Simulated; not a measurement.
## Charge state +1 of Si_Mg in MgH2 (Pbcn)

Wanted: the geometry of Si_Mg at charge +1 in MgH2 (Pbcn), and the states that it brings. We take a cell of 96 host atoms with 1 Mg taken out and 1 Si put in.

Method: plane-wave PAW DFT, PBEsol; relaxation and single points of a defect supercell at fixed charge in a uniform background.

**1. Set-up**

The cell holds 96 atoms: 31 Mg, 64 H and 1 Si. Cell: a = 8.952 Å, b = 10.787 Å, c = 9.789 Å, α = 90.0°, β = 90.0°, γ = 90.0°. It derives from MgH2 (space group Pbcn). Nearest the centre at fractional (0.500, 0.665, 0.375): Si76 at 0.00 Å, H33 at 1.90 Å, H84 at 1.90 Å, H35 at 1.94 Å, H94 at 1.94 Å, H31 at 1.99 Å, H78 at 1.99 Å, Mg86 at 3.06 Å. The cell carries charge +1.

The host's dielectric constants go in as inputs: (4.23, 4.33, 4.34) for the electrons alone, (11.82, 11.40, 11.83) with the ions, from a response run on this crystal (DFPT, PBEsol) at that run's own cell.

The cell's shortest repeat is 9.0 Å.

Spin is on, and the cell's moment is fixed at 1 μB.

**2. Relaxation, PBEsol**

Random displacements of about 0.05 Å break the site symmetry at the start, so that the relaxation can reach a distorted minimum if there is one. Forces are taken at one point at (¼, ¼, ¼). The cell holds 1 electron fewer than the neutral one, with a uniform background that keeps it neutral on the whole. The electron count is odd, so at least one spin is unpaired; this run locks the moment at 1 μB.

Contents of qp1_M1.relax/input.yaml:

```yaml
crystal:
  lattice:
    - [8.95206302, 0.0, 0.0]
    - [0.0, 10.78733776, 0.0]
    - [0.0, 0.0, 9.78929049]
  atoms:
    - { symbol: Mg, position: [0.25, 0.41523406, 0.375] }
    - { symbol: Mg, position: [0.0, 0.33476594, 0.125] }
[... 2 atom lines left out ...]
    - { symbol: H, position: [0.36499793, 0.4469636, 0.21055013] }
[... 1 atom line left out ...]
    - { symbol: H, position: [0.38500207, 0.3030364, 0.46055013] }
[... 1 atom line left out ...]
    - { symbol: H, position: [0.36499793, 0.0530364, 0.46055013] }
[... 7 atom lines left out ...]
    - { symbol: H, position: [0.36499793, 0.4469636, 0.71055013] }
[... 2 atom lines left out ...]
    - { symbol: H, position: [0.13500207, 0.4469636, 0.53944987] }
[... 4 atom lines left out ...]
    - { symbol: Mg, position: [0.25, 0.91523406, 0.375] }
[... 1 atom line left out ...]
    - { symbol: Mg, position: [0.25, 0.58476594, 0.125] }
    - { symbol: Mg, position: [0.0, 0.66523406, 0.375] }
    - { symbol: H, position: [0.36499793, 0.9469636, 0.21055013] }
    - { symbol: H, position: [0.11499793, 0.8030364, 0.28944987] }
    - { symbol: H, position: [0.38500207, 0.8030364, 0.46055013] }
[... 1 atom line left out ...]
    - { symbol: H, position: [0.36499793, 0.5530364, 0.46055013] }
[... 1 atom line left out ...]
    - { symbol: H, position: [0.38500207, 0.6969636, 0.21055013] }
    - { symbol: H, position: [0.13500207, 0.5530364, 0.28944987] }
[... 2 atom lines left out ...]
    - { symbol: Mg, position: [0.25, 0.58476594, 0.625] }
[... 1 atom line left out ...]
    - { symbol: H, position: [0.36499793, 0.9469636, 0.71055013] }
[... 1 atom line left out ...]
    - { symbol: H, position: [0.38500207, 0.8030364, 0.96055013] }
[... 1 atom line left out ...]
    - { symbol: H, position: [0.36499793, 0.5530364, 0.96055013] }
    - { symbol: H, position: [0.11499793, 0.6969636, 0.53944987] }
    - { symbol: H, position: [0.38500207, 0.6969636, 0.71055013] }
[... 1 atom line left out ...]
    - { symbol: Mg, position: [0.75, 0.41523406, 0.375] }
    - { symbol: Mg, position: [0.5, 0.33476594, 0.125] }
[... 2 atom lines left out ...]
    - { symbol: H, position: [0.86499793, 0.4469636, 0.21055013] }
    - { symbol: H, position: [0.61499793, 0.3030364, 0.28944987] }
[... 1 atom line left out ...]
    - { symbol: H, position: [0.63500207, 0.4469636, 0.03944987] }
[... 3 atom lines left out ...]
    - { symbol: H, position: [0.63500207, 0.0530364, 0.28944987] }
[... 1 atom line left out ...]
    - { symbol: Mg, position: [0.5, 0.33476594, 0.625] }
[... 5 atom lines left out ...]
    - { symbol: H, position: [0.63500207, 0.4469636, 0.53944987] }
[... 4 atom lines left out ...]
    - { symbol: Mg, position: [0.75, 0.91523406, 0.375] }
    - { symbol: Mg, position: [0.5, 0.83476594, 0.125] }
    - { symbol: Mg, position: [0.75, 0.58476594, 0.125] }
    - { symbol: Si, position: [0.5, 0.66523406, 0.375] }
[... 1 atom line left out ...]
    - { symbol: H, position: [0.61499793, 0.8030364, 0.28944987] }
    - { symbol: H, position: [0.88500207, 0.8030364, 0.46055013] }
[... 1 atom line left out ...]
    - { symbol: H, position: [0.86499793, 0.5530364, 0.46055013] }
    - { symbol: H, position: [0.61499793, 0.6969636, 0.03944987] }
    - { symbol: H, position: [0.88500207, 0.6969636, 0.21055013] }
    - { symbol: H, position: [0.63500207, 0.5530364, 0.28944987] }
[... 1 atom line left out ...]
    - { symbol: Mg, position: [0.5, 0.83476594, 0.625] }
    - { symbol: Mg, position: [0.75, 0.58476594, 0.625] }
[... 2 atom lines left out ...]
    - { symbol: H, position: [0.61499793, 0.8030364, 0.78944987] }
[... 1 atom line left out ...]
    - { symbol: H, position: [0.63500207, 0.9469636, 0.53944987] }
[... 1 atom line left out ...]
    - { symbol: H, position: [0.61499793, 0.6969636, 0.53944987] }
[... 1 atom line left out ...]
    - { symbol: H, position: [0.63500207, 0.5530364, 0.78944987] }
  host:
    repeats: [2, 2, 2]
    atoms:
      - { symbol: Mg, position: [0.5, 0.83046813, 0.75] }
      - { symbol: Mg, position: [0.0, 0.66953187, 0.25] }
      # ... 10 more atoms of the perfect host
total_charge: 1
basis:
  ecutwfc: 420
  xc_grid: 2
hamiltonian:
  xc: pbesol
kpoints:
  mp_grid: { grid: [1, 1, 1], shift: [0.25, 0.25, 0.25] }
magnetization:
  spin_polarized: true
  initial_magnetization: 1
  spin_locking: { lock_magnetization: hard }
scf:
  occupations: { method: fixed }
  max_iter: 60
output:
  forces: true
  charged_corrections:
    epsilon: [4.23, 4.33, 4.34]
    static_epsilon: [11.82, 11.4, 11.83]
    defect_position: [0.5, 0.665234, 0.375]
relax:
  f_tol: 0.02
  max_steps: 80
  random_displacement: { amplitude: 0.05, seed: 610 }
checkpoint:
  write: "../qp1_M1.relax.run"
  compress: false
  write_wavefunctions: true
  write_every: 100000
```

The run is started by

```
> dft run input.yaml --threads 4 --pin off --max-ram 7536MiB --backend cpu --events-out ev --progress --plain --runs-dir out
```

Numbers of over 12 decimals in the logs are rounded to 6 here.

The program printed:

```text
[... repeated set-up lines and file paths are left out, and long positions are rounded to six places ...]
Engine: dft, aarch64-unknown-linux-gnu
Pseudopotentials: kind: paw
Pseudopotential: Mg, paw, valence charge 10, recommended cutoff 420 eV (normal), Mg.paw
Pseudopotential: H, paw, valence charge 1, recommended cutoff 420 eV (normal), H.paw
Pseudopotential: Si, paw, valence charge 4, recommended cutoff 420 eV (normal), Si.paw
Functional definition: PBEsol
  exchange = pbesol_x
  correlation = pbesol_c
Crystal: 96 atoms, lattice volume = 945.341 Å³
Basis set: ecut = 420 eV, 18469 PW (Γ), exchange–correlation on 120×150×144 points (8 copies of the dense FFT grid, shifted against one another)
Bands: 285, of which v1, the nominal top of the filled ones, is band 189 counted from 1 (188 counted from 0)
Symmetry: 1 space group operations
k-points: 1
Non-local potential: Mg, projectors of the file, l = 0: 3, l = 1: 2, l = 2: 1
Non-local potential: H, projectors of the file, l = 0: 2, l = 1: 1
Non-local potential: Si, projectors of the file, l = 0: 2, l = 1: 2, l = 2: 2
PAW form: soft (Blöchl's): semilocal exchange-correlation on the pseudo side does not see the compensation charge
PAW frozen core: Mg, regenerated for the run's functional, and the local potential with it (the file was generated under x = pbe(κ = 0.804, μ = 0.219515), c = pbe(β = 0.066725))
PAW frozen core: Si, regenerated for the run's functional, and the local potential with it (the file was generated under x = pbe(κ = 0.804, μ = 0.219515), c = pbe(β = 0.066725))
PAW one-centre angular grid: Mg, 110 points (default); XC on 64 Gauss nodes
PAW one-centre angular grid: H, 110 points (default); XC on 64 Gauss nodes
PAW one-centre angular grid: Si, 110 points (default); XC on 64 Gauss nodes
Initial density: superposition of atomic densities (chi_scale 0.1, normalization cell, long waves kept (reshape's long-wave potential 0.10 eV rms))
Starting moments: Σ|m| = 1 μB on 96 of 96 sites
Initial wavefunctions: pseudopotential atomic-orbital guess
Functional: x = pbesol(κ = 0.804, μ = 0.123457), c = pbesol(β = 0.046)
SCF iter   1: F=—  HF=-60932.695666 eV  |F-HF|=—  |Δ(HF+E_count)|=         —  Δρ=3.85e-2 (↑3.83e-2 ↓3.85e-2)  dr2=5.29e1  dr2_m=4.72e-2  M=1.000 μB ∫|m|=1.024 μB  β_m=0.30  ethr=3.10e-3  ⟨swp⟩=5.0  Hψ=1723  notcnv=0  defer=182
preconditioner: auto → Resta (q_TF=auto, 2.341 Å⁻¹)  ε∞=2.5  [insulator: Δε(μ)=1.836 eV  Ē_g=11.262 eV  n_scr=208 (ndim 8)  ℏωp=13.7 eV  f_vac=0.000  ε∞_Penn≈2.5]
spin=Collinear: Resta preconditioning applied to the charge; magnetization (m = ρ↑ − ρ↓) channel mixes plain (no charge-response kernel on spin).
SCF iter   2: F=—  HF=-60922.556240 eV  |F-HF|=—  |Δ(HF+E_count)|=    1.01e1  Δρ=2.58e-2 (↑2.57e-2 ↓2.58e-2)  dr2=2.43e1  dr2_m=2.50e-2  M=1.000 μB ∫|m|=1.017 μB  β_m=0.61  ethr=3.10e-3  ⟨swp⟩=2.0  Hψ=596  notcnv=0  defer=185
SCF iter   3: F=—  HF=-60914.225245 eV  |F-HF|=—  |Δ(HF+E_count)|=    8.33e0  Δρ=2.54e-3 (↑2.54e-3 ↓2.54e-3)  dr2=1.77e-1  dr2_m=2.38e-4  M=1.000 μB ∫|m|=1.035 μB  β_m=0.71  ethr=3.10e-3  ⟨swp⟩=3.0  Hψ=726  notcnv=0  defer=187
SCF iter   4: F=—  HF=-60914.276542 eV  |F-HF|=—  |Δ(HF+E_count)|=   5.13e-2  Δρ=7.27e-4 (↑7.23e-4 ↓7.27e-4)  dr2=1.68e-2  dr2_m=2.62e-5  M=1.000 μB ∫|m|=1.040 μB  β_m=0.75  ethr=4.68e-5  ⟨swp⟩=3.0  Hψ=708  notcnv=0  defer=189
SCF iter   5: F=—  HF=-60914.281442 eV  |F-HF|=—  |Δ(HF+E_count)|=   4.90e-3  Δρ=2.27e-4 (↑2.25e-4 ↓2.27e-4)  dr2=1.24e-3  dr2_m=3.31e-6  M=1.000 μB ∫|m|=1.042 μB  β_m=0.80  ethr=4.45e-6  ⟨swp⟩=4.0  Hψ=525  notcnv=0  defer=189
SCF iter   6: F=—  HF=-60914.282232 eV  |F-HF|=—  |Δ(HF+E_count)|=   7.90e-4  Δρ=2.57e-5 (↑2.57e-5 ↓2.54e-5)  dr2=2.76e-5  dr2_m=1.49e-7  M=1.000 μB ∫|m|=1.043 μB  β_m=0.90  ethr=3.29e-7  ⟨swp⟩=2.0  Hψ=703  notcnv=0  defer=189
SCF iter   7: F=-60914.282261 eV  HF=-60914.282261 eV  |F-HF|=5.37e-9  |Δ(HF+E_count)|=   2.81e-5  Δρ=6.20e-6 (↑6.10e-6 ↓6.20e-6)  dr2=2.44e-6  dr2_m=8.67e-9  M=1.000 μB ∫|m|=1.043 μB  ethr=2.65e-9  ⟨swp⟩=4.0  Hψ=1449  notcnv=0
SCF 1 converged in 7 iterations: F = -60914.282261 eV  dr2 = 2.44e-6
  greatest PAW one-centre occupation: 1.000 electrons in one spin orbital (limit 2), on the Mg atom at site 37 (counted from 0), in its partial waves of l = 0
relax step   1: F+E_penalty+E_count = -60914.28226055 eV  Δ(F+E_penalty+E_count) = +0.000e0 eV  max|allowed force component| = 9.610e-1 eV/Å  Δτ_max = 0.0000 Å  (7 SCF iters, dr2 threshold 1.00e-5 eV, accepted)
[... the SCF cycles and remarks between the steps are left out from here to the last step ...]
relax step   2: F+E_penalty+E_count = -60915.92738271 eV  Δ(F+E_penalty+E_count) = -1.645e0 eV  max|allowed force component| = 4.164e-1 eV/Å  Δτ_max = 0.1949 Å  (6 SCF iters, dr2 threshold 5.77e-5 eV, accepted)
relax step   3: F+E_penalty+E_count = -60916.10761273 eV  Δ(F+E_penalty+E_count) = -1.802e-1 eV  max|allowed force component| = 1.476e-1 eV/Å  Δτ_max = 0.1569 Å  (6 SCF iters, dr2 threshold 1.08e-5 eV, accepted)
relax step   4: F+E_penalty+E_count = -60916.14899116 eV  Δ(F+E_penalty+E_count) = -4.138e-2 eV  max|allowed force component| = 3.773e-2 eV/Å  Δτ_max = 0.0522 Å  (5 SCF iters, dr2 threshold 2.74e-6 eV, accepted)
SCF iter   1: F=—  HF=-60916.151058 eV  |F-HF|=—  |Δ(HF+E_count)|=         —  Δρ=2.56e-4 (↑2.53e-4 ↓2.56e-4)  dr2=1.98e-3  dr2_m=3.04e-6  M=1.000 μB ∫|m|=1.062 μB  β_m=0.30  ethr=5.74e-6  ⟨swp⟩=5.0  Hψ=852  notcnv=0  defer=189
SCF iter   2: F=—  HF=-60916.150801 eV  |F-HF|=—  |Δ(HF+E_count)|=   2.57e-4  Δρ=1.84e-4 (↑1.81e-4 ↓1.84e-4)  dr2=1.03e-3  dr2_m=1.63e-6  M=1.000 μB ∫|m|=1.062 μB  β_m=0.65  ethr=5.26e-7  ⟨swp⟩=1.0  Hψ=586  notcnv=0  defer=188
SCF iter   3: F=—  HF=-60916.150529 eV  |F-HF|=—  |Δ(HF+E_count)|=   2.72e-4  Δρ=1.09e-5 (↑1.09e-5 ↓1.05e-5)  dr2=4.46e-6  dr2_m=3.40e-8  M=1.000 μB ∫|m|=1.062 μB  β_m=0.75  ethr=2.72e-7  ⟨swp⟩=2.0  Hψ=516  notcnv=0  defer=184
SCF iter   4: F=—  HF=-60916.150380 eV  |F-HF|=—  |Δ(HF+E_count)|=   1.49e-4  Δρ=3.51e-6 (↑3.51e-6 ↓3.42e-6)  dr2=3.73e-7  dr2_m=3.78e-9  M=1.000 μB ∫|m|=1.062 μB  β_m=0.87  ethr=1.18e-9  ⟨swp⟩=2.0  Hψ=702  notcnv=0  defer=183
SCF iter   5: F=-60916.150380 eV  HF=-60916.150380 eV  |F-HF|=5.89e-10  |Δ(HF+E_count)|=   1.24e-7  Δρ=5.17e-7 (↑5.17e-7 ↓5.09e-7)  dr2=1.23e-8  dr2_m=1.16e-10  M=1.000 μB ∫|m|=1.062 μB  ethr=2.65e-11  ⟨swp⟩=4.0  Hψ=1398  notcnv=0
SCF 5 converged in 5 iterations: F = -60916.150380 eV  dr2 = 1.23e-8
relax step   5: F+E_penalty+E_count = -60916.15037988 eV  Δ(F+E_penalty+E_count) = -1.389e-3 eV  max|allowed force component| = 4.256e-3 eV/Å  Δτ_max = 0.0095 Å  (5 SCF iters, accepted)
NSCF: frozen V_eff on 1 k-points
the band table was solved once a step of the walk had ended and its energy, with any forces and stress, was formed, with the checks that follow a solve (2711 applications of the Hamiltonian). They found nothing against the state; [...]
SCF converged after 5 iterations
Magnetization: 1.0000 μB (189.0000 up, 188.0000 down)
Absolute magnetization: 1.0616 μB (∫|ρ↑−ρ↓|, with the PAW one-centre terms)
Spin contamination: 0.0011 ħ² per cell (⟨S²⟩ above its minimum at these occupations)
Per-site moments (μB) at R_I (Å): [(0.00164111, 0.775555), (0.00173745, 0.785437), (0.000604706, 0.782445), [... 93 left out ...]
Free energy (F): -60916.150380 eV
Harris-Foulkes:  -60916.150380 eV  (|F-HF|=5.89e-10)
Internal energy: -60916.150380 eV  (E = F + TS)
E sigma→0 (E₀):  -60916.150380 eV
Fermi energy:    5.050855 (↑ 5.050855, ↓ 2.081201) eV
--- Per-component energies (eV) ---
  E_band       = -11505.164936
  E_kinetic    = 3265.093721
  E_local      = -53195.414036  (includes V_loc(G=0)·N_el)
  E_nonlocal   = 3083.388657
  E_hartree    = 19072.671202
  E_xc         = -1512.873278
  E_vxc        = -1942.114308  (∫ρ·V_xc dr)
  E_paw        = -9241.615597  (= ΣΔE_a)
  E_vpaw       = -861.381888  (= ΣTr[D̂ρ^β])
  E_aug_tail   = -0.078721  (compensation charges beyond the density's cutoff)
  E_ewald      = -22389.178618
  E_core_change = 1.856291  (= ΣΔE_core)
  E_smearing   = -0.000000  (= −TS)
  E_closure    = -0.000000  (closes the sum)
  E_deformation_potential = 10.356348  (in the stress; not in F)
  Σ components = -60916.150380   (vs F -60916.150380, Δ=0.00e0)
--- Forces (eV/Å), atoms counted from 1 ---
  atom   1  Mg    -0.00104718    -0.00259673    -0.00044966
  atom   2  Mg     0.00146925    -0.00254686     0.00173556
  [... 28 atoms left out ...]
  atom  31  H      0.00267122     0.00347198    -0.00109562
  [... 1 atom left out ...]
  atom  33  H     -0.00364371     0.00179811    -0.00071913
  [... 1 atom left out ...]
  atom  35  H      0.00116068     0.00020073     0.00406871
  [... 32 atoms left out ...]
  atom  68  H     -0.00090605     0.00166191     0.00229604
  [... 5 atoms left out ...]
  atom  74  Mg    -0.00091121    -0.00086460     0.00269849
  [... 1 atom left out ...]
  atom  76  Si     0.00097600    -0.00302428    -0.00051116
  [... 1 atom left out ...]
  atom  78  H     -0.00085124     0.00215859     0.00141139
  [... 5 atoms left out ...]
  atom  84  H      0.00136231    -0.00081042    -0.00070085
  [... 1 atom left out ...]
  atom  86  Mg    -0.00103752     0.00106798    -0.00370512
  [... 7 atoms left out ...]
  atom  94  H     -0.00285080     0.00110450    -0.00358233
  [... 2 atoms left out ...]
  max |Σ_I F_I| component: 1.68e-5 eV/Å
--- Charged-cell corrections in eV (Makov–Payne, q = +1.000 e, ε = [11.820, 11.400, 11.830]) ---
  F (periodic)     = -60916.150380  (uncorrected; the corrections below are reported, never added to it)
  E_corr1          = +0.176251  (monopole, q²α_M/2ε̄L, of the cell on which ε is isotropic)
  F Makov-Payne    = -60915.974129  (F + E_corr1; no measured alignment; for a localised charge, not one spread in a band: unchecked)
  no potential alignment in this run, which stands beside a crystal: run the host's input off dft write-host-input, and read the two finished runs by dft place-levels (neither reads a slab, a wire or a sheet, whose cell leaves a vacuum)
--- Band table (eV) ---
  k-point 0 ↑: bands = ["-71.3229", "-71.3073", "-71.1977", "-71.1771", [... 277 left out ...] "13.1503", "13.2464", "13.2943", "13.3695"]
  k-point 0 ↓: bands = ["-71.3176", "-71.3008", "-71.1951", "-71.1738", [... 277 left out ...] "13.1859", "13.2911", "13.3316", "13.4004"]
--- Relaxed structure (5 steps of the walk, 5 accepted, 0 SCFs on fresh bases) ---
  F+E_penalty+E_count = -60916.15037988 eV   max|allowed force component| = 4.256e-3 eV/Å
  atoms:
    - { symbol: Mg, position: [0.248830, 0.410498, 0.372149] }
    - { symbol: Mg, position: [-0.004091, 0.335288, 0.124462] }
    [... 28 atoms left out ...]
    - { symbol: H, position: [0.394263, 0.791458, 0.448245] }
    [... 1 atom left out ...]
    - { symbol: H, position: [0.386501, 0.573819, 0.449025] }
    [... 1 atom left out ...]
    - { symbol: H, position: [0.397775, 0.689378, 0.231672] }
    [... 32 atoms left out ...]
    - { symbol: H, position: [0.633765, 0.447350, 0.538743] }
    [... 5 atoms left out ...]
    - { symbol: Mg, position: [0.498796, 0.839116, 0.120222] }
    [... 1 atom left out ...]
    - { symbol: Si, position: [0.499608, 0.677036, 0.375609] }
    [... 1 atom left out ...]
    - { symbol: H, position: [0.603564, 0.792178, 0.302638] }
    [... 5 atoms left out ...]
    - { symbol: H, position: [0.614434, 0.574611, 0.302731] }
    [... 1 atom left out ...]
    - { symbol: Mg, position: [0.499694, 0.838987, 0.630524] }
    [... 7 atoms left out ...]
    - { symbol: H, position: [0.601448, 0.689236, 0.519376] }
    [... 2 atoms left out ...]
```

The job ended after 1.7 min (4 threads of Arm Neoverse V1, shared host; peak memory 2.9 GiB).

Relaxation path:

| step | energy less that of the first step (eV) | largest force component (eV/Å) |
| --- | --- | --- |
| 1 | 0.0000 | 0.9610 |
| 2 | -1.6451 | 0.4164 |
| 3 | -1.8254 | 0.1476 |
| 4 | -1.8667 | 0.0377 |
| 5 | -1.8681 | 0.0043 |

The atoms that moved most (Å, from the sites as typed, ahead of the random displacement, the mean shift of all atoms taken out):

| atom | dx | dy | dz | length |
| --- | --- | --- | --- | --- |
| H84 | -0.180 | 0.236 | 0.127 | 0.322 |
| H33 | 0.197 | 0.227 | -0.116 | 0.322 |
| H35 | 0.119 | -0.079 | 0.203 | 0.248 |
| H94 | -0.117 | -0.081 | -0.200 | 0.245 |
| H78 | -0.098 | -0.114 | 0.126 | 0.196 |
| H31 | 0.087 | -0.122 | -0.124 | 0.195 |
| Si76 | 0.001 | 0.130 | 0.003 | 0.130 |
| Mg74 | -0.006 | 0.050 | -0.050 | 0.071 |

The largest force component ends at 0.0043 eV/Å, within the tolerance of 0.02 eV/Å. The energy fell by 1.87 eV, counted from the randomly displaced start.

Neighbours of Si76 at the end:

| atom | distance (Å) |
| --- | --- |
| H33 | 1.668 |
| H84 | 1.669 |
| H94 | 1.682 |
| H35 | 1.683 |
| H31 | 1.708 |
| H78 | 1.709 |
| Mg86 | 3.046 |
| Mg74 | 3.051 |

(Continued in part 2 of 3.)

[Logs are printed without paths, hosts, clocks, repeated set-up lines and the standing remarks that a program may print on its own settings, such as how far it seeks lower states.]

[Hosts, paths, dates, database ids (printed as entryN), source tags and the programs' standing remarks are cut or masked in the printed files.]

[A defect's name tells the site on which it was built; relaxed atoms can leave that site.]

[For some hosts the program warned that the k-mesh of the response run may be too coarse for force constants and the static dielectric constant; such warnings are not shown here.]
